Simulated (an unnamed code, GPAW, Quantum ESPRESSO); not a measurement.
# Simulated XPS, UPS and emission spectra of Cs2CdCl4, part 2 of 2

Wanted: projected DOS of Cs2CdCl4, weighted into photoemission and X-ray emission spectra, at several levels of theory.

unnamed code, Quantum ESPRESSO 7.5 and GPAW 26.7.0; DFT, PBE, plane-wave PAW, default files, scalar-relativistic (the session's first sound run).

So far. Step 2 (The base run): At this level the gap is 3.39 eV on the path. Step 4 (With PBEsol): At this level the gap is 3.26 eV on the path.

### 5. With LDA

This step: DFT, LDA, plane-wave PAW, default files, scalar-relativistic (unnamed code).

The run is repeated with LDA on the same cell, to see how much the levels hang on the functional.

input.yaml

```yaml
crystal:
  lattice:
    - [-2.63, 2.63, 8.44]
    - [2.63, -2.63, 8.44]
    - [2.63, 2.63, -8.44]
  atoms:
    - { symbol: Cs, position: [0.643, 0.643, 0.0] }
    - { symbol: Cs, position: [0.357, 0.357, 0.0] }
    - { symbol: Cd, position: [0.0, 0.0, 0.0] }
    - { symbol: Cl, position: [0.0, 0.5, 0.5] }
    - { symbol: Cl, position: [0.5, 0.0, 0.5] }
    - { symbol: Cl, position: [0.851, 0.851, 0.0] }
    - { symbol: Cl, position: [0.149, 0.149, 0.0] }
kpoints:
  mp_grid: { grid: [6, 6, 6] }
  band_path:
    path:
      - [[0.0, 0.0, 0.0], [0.0, 0.0, 0.5], [0.25, 0.25, 0.25], [0.0, 0.5, 0.0], [0.0, 0.0, 0.0], [0.5, 0.5, -0.5], [0.274275, 0.725725, -0.274275]]
      - [[-0.274275, 0.274275, 0.274275], [0.0, 0.0, 0.0]]
      - [[0.0, 0.0, 0.5], [-0.048551, 0.048551, 0.5]]
      - [[0.5, 0.5, -0.048551], [0.5, 0.5, -0.5]]
    npoints: 10
scf:
  occupations: { method: fermi_dirac, width: 0.02 }
  n_extra_bands: 18
hamiltonian:
  xc: lda
  pseudopotentials: { kind: paw }
output:
  forces: true
  stress: true
  dos:
    projected: true
    de: 0.05
    e_range: [-30, 12]
    nscf_kmesh: { grid: [12, 12, 12] }
  fatbands: true
```

Started as:

```
$ dft run input.yaml --threads 4 --pin off --max-ram 12288MiB --backend cpu --events-out ev --progress --plain --runs-dir out
```

Elapsed: 80 s, on 4 threads of AMD EPYC 7571, shared host; peak memory 1.3 GiB.

This step gave:

```yaml
free_energy: -23315.4150 eV
fermi_energy: 4.161 eV
pressure: -1.528 GPa
gap_on_the_k_mesh: 3.082 eV
share_of_occupied_states_in_no_projected_shell: 0.0055 of the occupied states in the window
gap_on_the_path: 3.083 eV
least_direct_gap_on_the_path: 3.677 eV
```

Electronic bands along the path, in eV, zero at the valence-band maximum; v1 is the highest filled band, c1 the lowest empty one:

```csv
point,v4,v3,v2,v1,c1,c2,c3,c4
Γ,-0.79,-0.69,-0.59,-0.59,3.08,4.89,5.88,6.17
halfway,-0.59,-0.52,-0.47,-0.46,4.34,5.69,5.91,7.02
X,-0.39,-0.39,-0.14,0.00,5.30,6.07,6.18,6.31
halfway,-0.40,-0.39,-0.14,0.00,5.36,5.82,6.19,6.54
P,-0.44,-0.39,-0.15,0.00,5.54,5.54,6.21,6.52
halfway,-0.59,-0.58,-0.42,-0.12,5.45,5.83,5.86,6.59
N,-0.80,-0.77,-0.39,-0.13,5.06,5.92,6.23,7.11
halfway,-0.86,-0.69,-0.54,-0.45,3.85,5.46,5.93,6.65
Γ,-0.79,-0.69,-0.59,-0.59,3.08,4.89,5.88,6.17
halfway,-0.78,-0.78,-0.59,-0.59,3.27,4.95,5.51,6.16
M,-0.78,-0.78,-0.58,-0.58,3.42,5.11,5.33,5.95
halfway,-0.86,-0.66,-0.52,-0.43,3.87,5.40,5.72,6.47
S,-0.80,-0.79,-0.39,-0.11,4.94,6.00,6.13,7.12
jump to S0,-0.80,-0.79,-0.39,-0.11,4.94,6.00,6.13,7.12
halfway,-0.84,-0.71,-0.51,-0.43,3.96,5.56,5.97,6.83
Γ,-0.79,-0.69,-0.59,-0.59,3.08,4.89,5.88,6.17
jump to X,-0.39,-0.39,-0.14,0.00,5.30,6.07,6.18,6.31
halfway,-0.39,-0.39,-0.14,-0.01,5.31,6.01,6.24,6.24
R,-0.41,-0.39,-0.14,-0.05,5.35,5.94,6.09,6.35
jump to G,-0.41,-0.39,-0.14,-0.05,5.35,5.94,6.09,6.35
halfway,-0.57,-0.55,-0.48,-0.43,4.25,5.46,6.00,6.62
M,-0.78,-0.78,-0.58,-0.58,3.42,5.11,5.33,5.95
```

Of the projections kept (Cs s, Cs p, Cd s, Cd d, Cl s, Cl p, not projected), the largest for each band there; the rest of the weight can lie on other orbitals:

```csv
point,v4,v3,v2,v1,c1,c2,c3,c4
Γ,Cl p 0.96,Cl p 0.94,Cl p 0.98,Cl p 0.98,Cd s 0.41,Cs s 0.59,not projected 0.99,not projected 1.00
X,Cl p 1.00,Cl p 0.99,Cl p 0.88,Cl p 0.88,not projected 1.00,not projected 0.99,not projected 0.56,not projected 0.99
P,Cl p 0.99,Cl p 1.00,Cl p 0.88,Cl p 0.88,not projected 1.00,not projected 1.00,not projected 0.74,Cd s 0.39
N,Cl p 0.99,Cl p 0.97,Cl p 0.98,Cl p 0.88,Cd s 0.51,not projected 0.51,Cs s 0.50,not projected 0.95
Γ,Cl p 0.96,Cl p 0.94,Cl p 0.98,Cl p 0.98,Cd s 0.41,Cs s 0.59,not projected 0.99,not projected 1.00
M,Cl p 0.97,Cl p 0.97,Cl p 0.97,Cl p 0.97,Cd s 0.61,Cs s 0.78,not projected 1.00,not projected 0.47
```

The two runs compared:

```csv
quantity,this run,base run,difference
gap on the path (eV),3.0825,3.3872,-0.305
least direct gap on the path (eV),3.6773,3.973,-0.296
gap on the k-mesh (eV),3.0825,3.3872,-0.305
```

One result that differs is the gap on the k-mesh, 3.08 eV against 3.39 eV.

At this level the gap is 3.08 eV on the path.

### 6. The same cell in Quantum ESPRESSO

This step: DFT, PBE, plane waves, ultrasoft GBRV pseudopotentials, scalar-relativistic (Quantum ESPRESSO 7.5).

The main run's cell is run in Quantum ESPRESSO, with other potentials, to see which digits hang on the program.

scf.in

```
&control
  calculation = 'scf'
  prefix = 'pes'
  outdir = './tmp'
  pseudo_dir = './pp'
  tprnfor = .true.
  tstress = .true.
/
&system
  ibrav = 0
  nat = 7
  ntyp = 3
  ecutwfc = 40.0
  ecutrho = 200.0
  occupations = 'smearing'
  nbnd = 47
  smearing = 'fd'
  degauss = 0.00147
/
&electrons
  conv_thr = 4.2e-08
  mixing_beta = 0.5
  electron_maxstep = 120
/
ATOMIC_SPECIES
Cs 132.9055 cs_pbe_v1.uspp.F.UPF
Cd 112.4140 cd_pbe_v1.uspp.F.UPF
Cl 35.4500 cl_pbe_v1.4.uspp.F.UPF
CELL_PARAMETERS angstrom
 -2.630000000 2.630000000 8.440000000
 2.630000000 -2.630000000 8.440000000
 2.630000000 2.630000000 -8.440000000
ATOMIC_POSITIONS crystal
Cs 0.643000000 0.643000000 0.000000000
Cs 0.357000000 0.357000000 0.000000000
Cd 0.000000000 0.000000000 0.000000000
Cl 0.000000000 0.500000000 0.500000000
Cl 0.500000000 0.000000000 0.500000000
Cl 0.851000000 0.851000000 0.000000000
Cl 0.149000000 0.149000000 0.000000000
K_POINTS automatic
6 6 6 0 0 0
```

Started as:

```
$ OMP_NUM_THREADS=1 mpirun -n 4 pw.x -nk 4 -in scf.in > scf.out
```

Numbers from this step:

| Property | Result |
| --- | --- |
| free energy | -5100.2341 eV |
| Fermi energy | 4.523 eV |
| pressure | 1.867 GPa |
| gap on the k-mesh | 3.353 eV |

At this level the gap is 3.35 eV on the k-mesh of the self-consistent run, which can miss the band edges.

### 7. One cell, several programs

Each program ran the same cell and functional with its own potentials and basis. Levels are from each run's zero of energy.

```csv
quantity,unnamed code,QE
```

### 8. Quantum ESPRESSO: bands

bands.in, as its differences from scf.in of step 6:

```diff
@@ -1,3 +1,3 @@
 &control
-  calculation = 'scf'
+  calculation = 'bands'
   prefix = 'pes'
@@ -5,4 +5,3 @@
   pseudo_dir = './pp'
-  tprnfor = .true.
-  tstress = .true.
+  verbosity = 'high'
 /
@@ -23,2 +22,3 @@
   electron_maxstep = 120
+  diago_full_acc = .true.
 /
@@ -40,3 +40,12 @@
 Cl 0.149000000 0.149000000 0.000000000
-K_POINTS automatic
-6 6 6 0 0 0
+K_POINTS crystal
+94
+ 0.00000000 0.00000000 0.00000000 1
+ 0.00000000 0.00000000 0.05000000 1
+ 0.00000000 0.00000000 0.10000000 1
+ 0.00000000 0.00000000 0.15000000 1
+ 0.00000000 0.00000000 0.20000000 1
+ 0.00000000 0.00000000 0.25000000 1
+ ! [... 86 more points ...]
+ 0.50000000 0.50000000 -0.45485510 1
+ 0.50000000 0.50000000 -0.50000000 1
```

Started as:

```
$ OMP_NUM_THREADS=1 mpirun -n 4 pw.x -nk 4 -in bands.in > bands.out
```

The run was cut off at its time limit.

### 9. The same cell in GPAW

This step: DFT, PBE, PAW datasets of GPAW, plane waves, scalar-relativistic (GPAW 26.7.0).

GPAW, with its own PAW datasets and plane waves, is a further check on the main run's cell.

run.py

```python
import json
import numpy as np
from ase import Atoms
from ase.parallel import paropen
from gpaw import GPAW, PW, FermiDirac, Mixer, MixerDif, setup_paths

atoms = Atoms(['Cs', 'Cs', 'Cd', 'Cl', 'Cl', 'Cl', 'Cl'],
              cell=[[-2.63, 2.63, 8.44], [2.63, -2.63, 8.44], [2.63, 2.63, -8.44]],
              scaled_positions=[[0.643, 0.643, 0.0], [0.357, 0.357, 0.0], [0.0, 0.0, 0.0], [0.0, 0.5, 0.5], [0.5, 0.0, 0.5], [0.851, 0.851, 0.0], [0.149, 0.149, 0.0]],
              pbc=(True, True, True))
params = dict(mode=PW(420),
              xc='PBE',
              kpts={'size': (6, 6, 6), 'gamma': True},
              occupations=FermiDirac(0.02),
              nbands=-18,
              maxiter=200,
              txt='gs.txt')
atoms.calc = calc = GPAW(**params)
atoms.get_potential_energy()
ef = calc.get_fermi_level()
nk, ns = len(calc.get_ibz_k_points()), calc.get_number_of_spins()
out = dict(free=atoms.get_potential_energy(force_consistent=True), ef=ef, nel=calc.get_number_of_electrons(), cell=atoms.cell[:], frac=atoms.get_scaled_positions(wrap=False),
           eig=[[calc.get_eigenvalues(k, s) for k in range(nk)] for s in range(ns)], forces=atoms.get_forces(apply_constraint=False))
dense = calc.fixed_density(kpts={'size': (10, 10, 10), 'gamma': True}, txt='dos.txt')
out['eig_dense'] = [[dense.get_eigenvalues(k, s) for k in range(len(dense.get_ibz_k_points()))] for s in range(ns)]
dos = dense.dos(shift_fermi_level=False)
e = ef + np.arange(-30, 12, 0.05)
out['e'], out['dos'] = e - ef, dos.raw_dos(e, width=0.1)
kpts = [[0.0, 0.0, 0.0], [0.0, 0.0, 0.05], [0.0, 0.0, 0.1], [0.0, 0.0, 0.15], ..., [0.5, 0.5, -0.5]]  # list cut here
bands = calc.fixed_density(kpts=kpts, symmetry='off', txt='bands.txt', convergence={'bands': -4})
out['band_e'] = [[bands.get_eigenvalues(k, s) for k in range(len(kpts))] for s in range(ns)]
with paropen('out.json', 'w') as f:
    json.dump(out, f, default=lambda a: a.tolist())
```

Started as:

```
$ OMP_NUM_THREADS=1 mpirun -n 4 gpaw python run.py > run.log
```

The run was cut off at its time limit.

### 10. Results

```
least gap on the mesh and the path                           : 3.39 eV
strongest listed peak within 13 eV of the zero, at 1486.7 eV : 6.2 eV binding, mostly Cd 4d
strongest listed peak within 13 eV of the zero, at 21.2 eV   : 6.2 eV binding, mostly Cs 5p
Cd 4d centre of the filled part                              : -6.18 eV (10.0 states an atom)
PBE (91 s on 4 threads)                                      : gap 3.39 eV, highest Al Kα peak within 13 eV at 6.2 eV (Cd 4d)
PBEsol (77 s on 4 threads)                                   : gap 3.26 eV, highest Al Kα peak within 13 eV at 6.2 eV (Cd 4d)
LDA (80 s on 4 threads)                                      : gap 3.08 eV, highest Al Kα peak within 13 eV at 6.4 eV (Cd 4d)
```

In words: Cs2CdCl4 is an insulator or semiconductor at the base level (gap 3.39 eV), and its valence spectrum changes with photon energy as the shells' cross sections do. At 21.2 eV the valence spectrum has its highest listed peaks within 10.8 eV at 0.6 eV (Cl 3p), 0.9 eV (Cl 3p) and 6.2 eV (Cs 5p). At 1486.7 eV the valence spectrum has its highest listed peak within 13 eV at 6.2 eV (Cd 4d). The shell named is the one with most of the intensity, cross sections included, not always the one with most states there. In the main run, from 1486.7 eV towards hard X-rays the Cs 5s share grows by 20 points, as its cross section falls more slowly with photon energy than those of the shells it gains on. With PBEsol, the gap on the path moves from 3.39 to 3.26 eV. With LDA, the gap on the path moves from 3.39 to 3.08 eV. At 21.2 eV the area is led by Cl 3p (54 %), at 9251.7 eV by Cs 5p (38 %). Kohn–Sham levels aren't quasiparticle energies, so peak positions are approximate. Semilocal functionals underbind filled localised shells, so the Cd 4d peak should lie deeper in a measurement, and spin–orbit coupling splits d and f lines of heavy atoms. Each run has its own recipe for the spectra (widths, photon energies, in some runs the light), so peak heights and places can differ between runs for that reason too. Semilocal Kohn–Sham gaps are too small as a rule. Spin–orbit coupling is left out, which matters for the heavy atoms here.

[Logs are printed without paths, hosts, clocks, repeated set-up lines and the standing remarks that a program may print on its own settings, such as how far it seeks lower states.]

[Hosts, paths, dates, database ids (printed as entryN), source tags and the programs' standing remarks are cut or masked in the printed files.]

[Maps of the electrostatic potential energy from the unnamed code leave out the sawtooth potential of an applied field or a dipole correction, so their vacuum need not be flat; work functions include it.]

[Peak lists hold at most the 14 tallest peaks of each spectrum; further lines can be left out.]
